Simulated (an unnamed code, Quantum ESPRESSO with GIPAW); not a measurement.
# Solid-state NMR of NaBH4 by GIPAW, part 2 of 2

What would the 11B NMR spectrum of NaBH4 look like, and which site gives which line?

Quantum ESPRESSO with GIPAW; PBEsol.

So far. Step 3 (GIPAW: job nmr): In this run the largest span is that of Na (site symmetry m), with principal values 548.4, 557.4 and 565.1 ppm.

## Step 4: Electric field gradients

Level of this step: DFT, PBEsol, plane-wave PAW, default files, scalar-relativistic, field gradients (unnamed code).

11B, 2H and 23Na have a quadrupole moment, which couples to the field gradient and broadens the lines. The gradient is a property of the ground-state density and needs no response; it is taken from a second code that counts the whole PAW charge. C_Q = eQV_zz/h, with Q = 0.04059 barn for 11B, 0.00285783 barn for 2H, 0.104 barn for 23Na.

This step: DFT, PBEsol, plane-wave PAW, default files (PAW set soft_2), scalar-relativistic, field gradients (unnamed code), on the same atoms.

The input, input.yaml:

```yaml
crystal:
  lattice:
    - [8.150218, 0.0, 0.0]
    - [0.0, 4.401115, 0.0]
    - [0.0, 0.0, 6.036459]
  atoms:
    - { symbol: Na, position: [0.8690231478, 0.75, 0.7606714597] }
    - { symbol: Na, position: [0.3690231478, 0.75, 0.7393285403] }
    - { symbol: Na, position: [0.1309768522, 0.25, 0.2393285403] }
    - { symbol: Na, position: [0.6309768522, 0.25, 0.2606714597] }
    - { symbol: B, position: [0.3889775572, 0.75, 0.2348717222] }
    - { symbol: B, position: [0.8889775572, 0.75, 0.2651282778] }
    - { symbol: B, position: [0.6110224428, 0.25, 0.7651282778] }
    - { symbol: B, position: [0.1110224428, 0.25, 0.7348717222] }
    - { symbol: H, position: [0.3830412707, 0.9773454276, 0.3538193895] }
    - { symbol: H, position: [0.8830412707, 0.5226545724, 0.1461806105] }
    - { symbol: H, position: [0.6169587293, 0.4773454276, 0.6461806105] }
    - { symbol: H, position: [0.1169587293, 0.0226545724, 0.8538193895] }
    - { symbol: H, position: [0.6169587293, 0.0226545724, 0.6461806105] }
    - { symbol: H, position: [0.1169587293, 0.4773454276, 0.8538193895] }
    - { symbol: H, position: [0.3830412707, 0.5226545724, 0.3538193895] }
    - { symbol: H, position: [0.8830412707, 0.9773454276, 0.1461806105] }
    - { symbol: H, position: [0.2695834529, 0.75, 0.1104072136] }
    - { symbol: H, position: [0.7695834529, 0.75, 0.3895927864] }
    - { symbol: H, position: [0.7304165471, 0.25, 0.8895927864] }
    - { symbol: H, position: [0.2304165471, 0.25, 0.6104072136] }
    - { symbol: H, position: [0.5167377451, 0.75, 0.1264768114] }
    - { symbol: H, position: [0.0167377451, 0.75, 0.3735231886] }
    - { symbol: H, position: [0.4832622549, 0.25, 0.8735231886] }
    - { symbol: H, position: [0.9832622549, 0.25, 0.6264768114] }
kpoints:
  mp_grid: { grid: [3, 4, 3] }
scf:
  occupations: { method: fixed }
hamiltonian:
  xc: pbesol
  pseudopotentials: { kind: paw, frozen_core: stored }
output:
  forces: false
  stress: false
  efg: { quadrupole_moments_barn: { Na: 0.104, B: 0.04059, H: 0.00285783 } }
```

Command:

```sh
$ dft run input.yaml --threads 8 --pin off --max-ram 16384MiB --backend cpu --events-out ev --progress --plain --runs-dir out
```

Log:

```text
[... set-up, SCF cycles and energies left out ...]
--- PAW observables at the nuclei: V_zz in 10²¹ V/m², potentials from the cell's mean, atoms counted from 1 ---
  atom   1  Na V_zz =    +0.144779   η = 0.0898   by run symmetry: allowed   C_q = +0.3641 MHz
  atom   2  Na V_zz =    +0.144779   η = 0.0898   by run symmetry: allowed   C_q = +0.3641 MHz
  atom   3  Na V_zz =    +0.144779   η = 0.0898   by run symmetry: allowed   C_q = +0.3641 MHz
  atom   4  Na V_zz =    +0.144779   η = 0.0898   by run symmetry: allowed   C_q = +0.3641 MHz
  atom   5  B  V_zz =    -0.101572   η = 0.8558   by run symmetry: allowed   C_q = -0.0997 MHz
  atom   6  B  V_zz =    -0.101572   η = 0.8558   by run symmetry: allowed   C_q = -0.0997 MHz
  atom   7  B  V_zz =    -0.101572   η = 0.8558   by run symmetry: allowed   C_q = -0.0997 MHz
  atom   8  B  V_zz =    -0.101572   η = 0.8558   by run symmetry: allowed   C_q = -0.0997 MHz
  atom   9  H  V_zz =    +1.707883   η = 0.0153   by run symmetry: allowed   C_q = +0.1180 MHz
  atom  10  H  V_zz =    +1.707883   η = 0.0153   by run symmetry: allowed   C_q = +0.1180 MHz
  atom  11  H  V_zz =    +1.707883   η = 0.0153   by run symmetry: allowed   C_q = +0.1180 MHz
  atom  12  H  V_zz =    +1.707883   η = 0.0153   by run symmetry: allowed   C_q = +0.1180 MHz
  atom  13  H  V_zz =    +1.707883   η = 0.0153   by run symmetry: allowed   C_q = +0.1180 MHz
  atom  14  H  V_zz =    +1.707883   η = 0.0153   by run symmetry: allowed   C_q = +0.1180 MHz
  atom  15  H  V_zz =    +1.707883   η = 0.0153   by run symmetry: allowed   C_q = +0.1180 MHz
  atom  16  H  V_zz =    +1.707883   η = 0.0153   by run symmetry: allowed   C_q = +0.1180 MHz
  atom  17  H  V_zz =    +1.731294   η = 0.0293   by run symmetry: allowed   C_q = +0.1196 MHz
  atom  18  H  V_zz =    +1.731294   η = 0.0293   by run symmetry: allowed   C_q = +0.1196 MHz
  atom  19  H  V_zz =    +1.731294   η = 0.0293   by run symmetry: allowed   C_q = +0.1196 MHz
  atom  20  H  V_zz =    +1.731294   η = 0.0293   by run symmetry: allowed   C_q = +0.1196 MHz
  atom  21  H  V_zz =    +1.734937   η = 0.0176   by run symmetry: allowed   C_q = +0.1199 MHz
  atom  22  H  V_zz =    +1.734937   η = 0.0176   by run symmetry: allowed   C_q = +0.1199 MHz
  atom  23  H  V_zz =    +1.734937   η = 0.0176   by run symmetry: allowed   C_q = +0.1199 MHz
  atom  24  H  V_zz =    +1.734937   η = 0.0176   by run symmetry: allowed   C_q = +0.1199 MHz
[the lines on potentials at the nuclei are left out]
```

Wall time 3.6 s (8 threads of Arm Neoverse V2, shared host); peak memory 0.84 GiB; 4.6 s of CPU time.

Among nuclei of half-integer spin the second-order effect is largest for 23Na on Na (spin 3/2, C_Q 0.36 MHz): at 9.4 T it moves the centre of gravity of the MAS line by -0.30 ppm from δ_iso, and by a quarter of that at twice the field, by δ_Q = −(3/40)(C_Q/ν0)²(1 + η²/3)[I(I+1) − 3/4]/[I²(2I−1)²] × 10⁶ ppm with ν0 = 105.9 MHz.

## Step 5: NMR parameters by site

A shielding is counted from the bare nucleus and a shift from a reference compound, with the opposite sign. A fitted line does better than one reference, as its slope takes up part of the functional's error. For ¹H and ⁷Li, with little paramagnetic shielding, slope and scatter come mostly from geometry, vibration and the shape term.

To turn shieldings into shifts, lines fitted to measured solids are used. 11B: δ = (95.3 − σ) / 1.024, zero at BF3.Et2O, fitted to 5 measured values, from BN, Ca(BH4)2, CaSi2B2O8 and LiBH4, with a scatter of 1.9 ppm r.m.s., with σ taken with the shape term of a sphere (6.3 ppm here); 1H: δ = (29.71 − σ) / 1.204, zero at TMS, fitted to 11 measured values, from Ca(BH4)2, Ca(OH)2, CsH2PO4, LiBH4, LiH, MgH2, NaH, NaOH and NH4H2PO4, with a scatter of 0.61 ppm r.m.s., with σ taken with the shape term of a sphere (6.3 ppm here). Kinds of site that fitted badly were split off after the misses were seen, so the scatter is that of the points kept.

Covalently bonded atoms count as neighbours within 1.18 times the sum of their radii. Otherwise a cation's neighbours lie within 1.2 times its shortest bond (1.3 for large cations, each anion's radius taken off where they differ), and an anion's are the cations that count it.

```tsv
site	atom no.	atoms in cell	surroundings	bonds (Å)	δ_iso (ppm)	C_Q (MHz)	η_Q
Na	1	4	NaH12	2.38 to 2.63	-	0.36	0.09
B	5	4	BH4	1.231	-45.2	-0.10	0.86
H(1)	9	8	bound to B	1.232	-0.37	0.118	0.02
H(2)	17	4	bound to B	1.229	-0.36	0.120	0.03
H(3)	21	4	bound to B	1.230	-0.59	0.120	0.02
```

The 3 H sites spread over 0.28 ppm in shielding, from H(2) (least shielded) to H(3).

Simulated spectrum, 11B fast MAS, 23.5 T (321.1 MHz), central transition to second order, lines broadened by 0.5 ppm; rigid lattice, with dipolar and J couplings and satellite transitions left out: a single narrow line at -45.2 ppm.

Simulated spectrum, 1H MAS at 60 kHz, 23.5 T (1000.6 MHz), lines broadened by 0.5 ppm; rigid lattice, with dipolar and J couplings left out: a single narrow line at -0.43 ppm.

At this broadening the 3 sites give 1 resolved isotropic line.

## Step 6: Summary of results

```json
{
 "11B shift": "-45.2 ppm",
 "11B size of C_Q": "0.10 MHz",
 "1H shift": "-0.36, -0.37, -0.59 ppm",
 "2H size of C_Q": "0.120, 0.118, 0.120 MHz",
 "23Na shielding without shape term": "557.0 ppm",
 "23Na size of C_Q": "0.36 MHz"
}
```

In words: 11B has one site (BH4), with isotropic shift -45.2 ppm and C_Q -0.10 MHz. 1H has 3 sites, in the ratio 1:2:1: H(2) (bound to B) at a shift of -0.36, H(1) (bound to B) at a shift of -0.37 and H(3) (bound to B) at a shift of -0.59 ppm. The closest two lie 0.012 ppm apart, less than the scatter of the reference line; errors within one crystal cancel in part, but their order is not certain. No sound run at another cutoff or mesh is at hand, so convergence rests on the f-sum rule and on experience with these files. Hydrogen's values are less sure: spans of ¹H carry errors of some ppm on PAW files, the bulk susceptibility matters on its narrow scale, and it is treated as a fixed classical nucleus at 0 K. Groups such as BH4 often reorient fast at room temperature, which averages anisotropies and couplings that this rigid-lattice calculation keeps whole. This build of gipaw.x prints that it is not audited and that its numbers are no references by themselves. It also reports spline_ps as false although the input sets it; why was not traced. The field gradients use PAW files made for PBE.

[Banner, clock, file and message-heading lines were taken out of the pw.x and gipaw.x logs.]

[Logs are printed without paths, hosts, clocks, repeated set-up lines and the standing remarks that a program may print on its own settings, such as how far it seeks lower states.]

[Hosts, paths, dates, database ids (printed as entryN), source tags and the programs' standing remarks are cut or masked in the printed files.]

[Where no reference line passes its bar on scatter, no shift is given, so a measured shift of this compound may stand uncompared.]

[This study's Quantum ESPRESSO runs used a patched development version (8.0dev).]
